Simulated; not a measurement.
# Optical spectrum of Bi2Te3 (Tellurobismuthite), level by level, part 2 of 2

Aim: to see which settings the spectrum of Bi2Te3 (Tellurobismuthite) depends on, and what each costs.

DFT, PBE, plane-wave PAW, default files, scalar-relativistic, independent-particle optical response without local fields.

So far, electronic dielectric constant ε∞, mean over x, y and z (by symmetry where fewer were run): step 2 (spectrum) 42.6.

## Step 5: Spin-orbit coupling

Spin-orbit coupling splits p, d and f bands, most on heavy atoms, and doubles the states to solve for.

This step: DFT, PBE, plane-wave PAW, default files, with spin-orbit coupling, independent-particle optical response without local fields.

input.yaml reads:

```yaml
crystal:
  lattice:
    - [2.193, 1.2661291403, 10.1656666667]
    - [-2.193, 1.2661291403, 10.1656666667]
    - [0.0, -2.5322582807, 10.1656666667]
  atoms:
    - { symbol: Bi, position: [0.6, 0.6, 0.6] }
    - { symbol: Bi, position: [0.4, 0.4, 0.4] }
    - { symbol: Te, position: [0.7905, 0.7905, 0.7905] }
    - { symbol: Te, position: [0.2095, 0.2095, 0.2095] }
    - { symbol: Te, position: [0.0, 0.0, 0.0] }
kpoints:
  mp_grid: { grid: [6, 6, 6] }
scf:
  occupations: { method: gaussian, width: 0.02 }
hamiltonian:
  xc: pbe
  pseudopotentials: { kind: paw_fr }
magnetization:
  noncollinear: true
  spin_orbit: true
output:
  optics:
    e_range: [0, 20]
    de: 0.05
    sigma: 0.15
    nscf_kmesh: { grid: [6, 6, 6] }
    bands: { spectra_wanted_up_to: 20 }
```

Command:

```bash
$ dft run input.yaml --threads 4 --pin off --max-ram 8192MiB --backend cpu --events-out ev --progress --plain --runs-dir out
```

Numbers of over 12 decimals in the logs are rounded to 6 here.

What it wrote:

```text
basis.fft_grid_basis auto: the FFT boxes are laid along the combinations [[1, 0, -1], [0, 1, -1], [0, 0, 1]] of the cell's own vectors, 4.386, 4.386 and 10.476 Å long. The dense box has 30×30×72 points. Along the cell's own vectors, as sized, it would have 72×72×72, 5.76 times as many. Of the 12 symmetry operations that the crystal satisfies within crystal.symmetry.tolerance (time reversal apart; of a slab, those tha [...]
Engine: dft, x86_64-unknown-linux-gnu
Pseudopotentials: kind: paw_fr
Pseudopotential: Bi, paw_fr, valence charge 15, recommended cutoff 420 eV (normal), Bi.paw#standard-fr
Pseudopotential: Te, paw_fr, valence charge 16, recommended cutoff 420 eV (normal), Te.paw#standard-fr
Functional definition: PBE
  parameter kappa = 0.804
  parameter beta = 0.066725
  exchange = pbe_x(kappa = kappa, mu = beta*pi^2/3)
  correlation = pbe_c(beta = beta)
non-collinear run that drives no moment, with spin-orbit: no starting moment large enough to seed its density (crystal.atoms[].spin), no starting occupations that ask for one, no magnetisation constraint and no magnetic field, so the semilocal B_xc is pinned to zero
Crystal: 5 atoms, lattice volume = 169.357 Å³
Basis set: ecut = 420 eV, 3345 PW (Γ), FFT grids on a1−a3, a2−a3, a3
Bands: 94, of which v1, the nominal top of the filled ones, is band 78 counted from 1 (77 counted from 0)
Symmetry: 12 space group operations + 12 with time reversal
Magnetic group: BNS 166.98 (UNI 1328), of the structure as read, at distance tolerance 5.5e-5 Å
k-points: 32 of 216
Projection manifold: j_resolved (fully-relativistic pseudo-atomic orbitals)
Non-local potential: Bi, projectors of the file, l = 0: 2, l = 1: 4, l = 2: 4, l = 3: 4
Non-local potential: Te, projectors of the file, l = 0: 2, l = 1: 4, l = 2: 4, l = 3: 4
PAW form: soft (Blöchl's): semilocal exchange-correlation on the pseudo side does not see the compensation charge
PAW one-centre angular grid: Bi, 590 points (default); XC on 96 Gauss nodes
PAW one-centre angular grid: Te, 590 points (default); XC on 64 Gauss nodes
Initial density: superposition of atomic densities (chi_scale 0.1, normalization cell, long waves kept (reshape's long-wave potential 0.06 eV rms))
Initial wavefunctions: pseudopotential atomic-orbital guess
Functional: x = pbe(κ = 0.804, μ = 0.219515), c = pbe(β = 0.066725)
SCF iter   1: F=—  HF=-45825.745300 eV  |F-HF|=—  |Δ(HF+E_count)|=         —  Δρ=1.35e-2  dr2=5.29e-1  dr2_m=0.00e0 (ungated)  ethr=3.10e-3  |M|=0.00e0 ∫|m|=0.00e0 μB  |m|>n=0.0e0 m-floor=0.0e0 τ_xc=0.0e0  β_m=0.30  ⟨swp⟩=7.7  Hψ=7153  notcnv=0  defer=98
preconditioner: auto → Resta (q_TF=auto, 2.398 Å⁻¹)  ε∞=4.2  [insulator: Δε(μ)=0.220 eV  Ē_g=8.465 eV  σ=0.020 eV  W_gap=1.00  n_scr=42 (ndim 8)  ℏωp=15.1 eV  f_vac=0.006  D(μ)=0.00/eV (n_scr^D=0)  ε∞_Penn≈4.2]
spin=Noncollinear: Resta preconditioning applied to the charge; magnetization (m_x, m_y, m_z) channels mix plain (no charge-response kernel on spin).
SCF iter   2: F=—  HF=-45825.694949 eV  |F-HF|=—  |Δ(HF+E_count)|=   5.04e-2  Δρ=9.82e-3  dr2=2.10e-1  dr2_m=0.00e0 (ungated)  ethr=6.79e-4  |M|=0.00e0 ∫|m|=0.00e0 μB  |m|>n=0.0e0 m-floor=0.0e0 τ_xc=0.0e0  β_m=0.57  ⟨swp⟩=2.0  Hψ=1853  notcnv=0  defer=308
SCF iter   3: F=—  HF=-45825.679565 eV  |F-HF|=—  |Δ(HF+E_count)|=   1.54e-2  Δρ=3.09e-3  dr2=3.89e-2  dr2_m=0.00e0 (ungated)  ethr=2.69e-4  |M|=0.00e0 ∫|m|=0.00e0 μB  |m|>n=0.0e0 m-floor=0.0e0 τ_xc=0.0e0  β_m=0.58  ⟨swp⟩=2.9  Hψ=1813  notcnv=0  defer=312
SCF iter   4: F=—  HF=-45825.679573 eV  |F-HF|=—  |Δ(HF+E_count)|=   7.80e-6  Δρ=1.12e-3  dr2=2.89e-3  dr2_m=0.00e0 (ungated)  ethr=4.98e-5  |M|=0.00e0 ∫|m|=0.00e0 μB  |m|>n=0.0e0 m-floor=0.0e0 τ_xc=0.0e0  β_m=0.70  ⟨swp⟩=2.8  Hψ=1695  notcnv=0  defer=312
SCF iter   5: F=—  HF=-45825.680568 eV  |F-HF|=—  |Δ(HF+E_count)|=   9.95e-4  Δρ=2.95e-4  dr2=2.08e-4  dr2_m=0.00e0 (ungated)  ethr=3.71e-6  |M|=0.00e0 ∫|m|=0.00e0 μB  |m|>n=0.0e0 m-floor=0.0e0 τ_xc=0.0e0  β_m=0.74  ⟨swp⟩=2.0  Hψ=1738  notcnv=0  defer=312
SCF iter   6: F=—  HF=-45825.680727 eV  |F-HF|=—  |Δ(HF+E_count)|=   1.60e-4  Δρ=1.04e-4  dr2=2.75e-5  dr2_m=0.00e0 (ungated)  ethr=2.67e-7  |M|=0.00e0 ∫|m|=0.00e0 μB  |m|>n=0.0e0 m-floor=0.0e0 τ_xc=0.0e0  β_m=0.87  ⟨swp⟩=2.0  Hψ=2211  notcnv=0  defer=312
SCF iter   7: F=—  HF=-45825.680764 eV  |F-HF|=—  |Δ(HF+E_count)|=   3.70e-5  Δρ=2.56e-5  dr2=1.58e-6  dr2_m=0.00e0 (ungated)  ethr=3.52e-8  |M|=0.00e0 ∫|m|=0.00e0 μB  |m|>n=0.0e0 m-floor=0.0e0 τ_xc=0.0e0  β_m=0.94  ⟨swp⟩=2.0  Hψ=1796  notcnv=0  defer=312
SCF iter   8: F=—  HF=-45825.680890 eV  |F-HF|=—  |Δ(HF+E_count)|=   1.26e-4  Δρ=5.63e-6  dr2=5.52e-8  dr2_m=0.00e0 (ungated)  ethr=2.02e-9  |M|=0.00e0 ∫|m|=0.00e0 μB  |m|>n=0.0e0 m-floor=0.0e0 τ_xc=0.0e0  β_m=0.92  ⟨swp⟩=2.9  Hψ=2697  notcnv=0  defer=312
SCF iter   9: F=—  HF=-45825.680890 eV  |F-HF|=—  |Δ(HF+E_count)|=   8.07e-8  Δρ=1.74e-6  dr2=7.14e-9  dr2_m=0.00e0 (ungated)  ethr=7.07e-11  |M|=0.00e0 ∫|m|=0.00e0 μB  |m|>n=0.0e0 m-floor=0.0e0 τ_xc=0.0e0  β_m=0.96  ⟨swp⟩=2.0  Hψ=2588  notcnv=0  defer=312
SCF iter  10: F=—  HF=-45825.680890 eV  |F-HF|=—  |Δ(HF+E_count)|=   1.36e-8  Δρ=5.02e-7  dr2=1.05e-9  dr2_m=0.00e0 (ungated)  ethr=9.15e-12  |M|=0.00e0 ∫|m|=0.00e0 μB  |m|>n=0.0e0 m-floor=0.0e0 τ_xc=0.0e0  β_m=0.98  ⟨swp⟩=2.0  Hψ=2429  notcnv=0  defer=312
SCF iter  11: F=—  HF=-45825.680890 eV  |F-HF|=—  |Δ(HF+E_count)|=   1.08e-9  Δρ=1.97e-7  dr2=1.08e-10  dr2_m=0.00e0 (ungated)  ethr=1.34e-12  |M|=0.00e0 ∫|m|=0.00e0 μB  |m|>n=0.0e0 m-floor=0.0e0 τ_xc=0.0e0  β_m=0.99  ⟨swp⟩=3.0  Hψ=2596  notcnv=0  defer=312
SCF iter  12: F=-45825.680890 eV  HF=-45825.680890 eV  |F-HF|=0.00e0  |Δ(HF+E_count)|=  8.73e-11  Δρ=4.98e-8  dr2=5.90e-12  dr2_m=0.00e0 (ungated)  ethr=1.00e-12  |M|=0.00e0 ∫|m|=0.00e0 μB  |m|>n=0.0e0 m-floor=0.0e0 τ_xc=0.0e0  ⟨swp⟩=10.6  Hψ=6796  notcnv=0
SCF 1 converged in 12 iterations: F = -45825.680890 eV  dr2 = 5.90e-12
[...]
NSCF: frozen V_eff on 32 k-points
```

It took 14 min on 4 threads of Intel Xeon Platinum 8559C (Emerald Rapids), shared host; peak memory 5.5 GiB.

In the SCF lines HF is the Harris–Foulkes energy and dr2 the Hartree energy of the density residual, in eV; the loop may stop once dr2 is under the threshold and the program's other checks hold. Hψ counts applications of the Hamiltonian.

The run was cut off at the time limit after its SCF cycle had converged; no result of it is taken.

## Step 6: Cost and result

Missteps, static runs and runs along another axis are left out of this table.

Times are for 4 threads of Intel Xeon Platinum 8559C (Emerald Rapids), shared host. The runs compared:

```
no.                run  least direct gap on the mesh (eV)  electronic dielectric constant ε∞, mean over x, y and z (by symmetry where fewer were run)  absorption onset, first axis (α over 10⁴ cm⁻¹, or the direct gap if that lies higher) (eV)  main peak of Im epsilon, first axis (eV)     time  memory (GiB)
  1           spectrum                             0.2919                                                                                       42.58                                                                                      0.5674                                     1.595  3.2 min           2.4
  2     functional LDA                             0.2104                                                                                       46.74                                                                                      0.5115                                     1.516  3.3 min           2.4
  3  functional r2SCAN                             0.5195                                                                                       34.16                                                                                      0.6920                                     1.837  3.8 min           3.0
```

## Step 7: Outcome

* electronic dielectric constant ε∞, mean over x, y and z (by symmetry where fewer were run) (independent particles): 42.6
* absorption onset, first axis (α over 10⁴ cm⁻¹, or the direct gap if that lies higher): 0.567 eV
* main peak of Im epsilon, first axis: 1.59 eV
* centre of weight of the strongest loss peak in the window, first axis: 16.1 eV
* photocurrent from vertical transitions in a film 500 nm thick on a perfect mirror (two passes), AM1.5G, no front reflection, all carriers collected: 64.6 mA/cm²

ε∞ moves most in “functional r2SCAN” (-20 %) and “functional LDA” (+10 %). The absorption coefficient passes 10⁴ cm⁻¹ at 0.57 eV, in the infrared, so it absorbs across the visible. Across the runs of step 6 the least direct gap on the mesh runs from 0.210 eV (functional LDA) to 0.519 eV (functional r2SCAN). Excitons and phonon-assisted transitions are missing, and so are local fields; PBE gaps are as a rule too small, which pulls the onset down and ε∞ up, while the missing spin-orbit coupling works the other way with such heavy atoms. In the base run ε includes the program's bounded estimate of what the bands above those summed add. Spin-orbit coupling is left out of the base run although heavy atoms are present. Besides steps told in other documents, this task had 1 step that ran out of time; those not told in a step above aren't shown.

[Logs are printed without paths, hosts, clocks, repeated set-up lines and the standing remarks that a program may print on its own settings, such as how far it seeks lower states.]

[Hosts, paths, dates, database ids (printed as entryN), source tags and the programs' standing remarks are cut or masked in the printed files.]
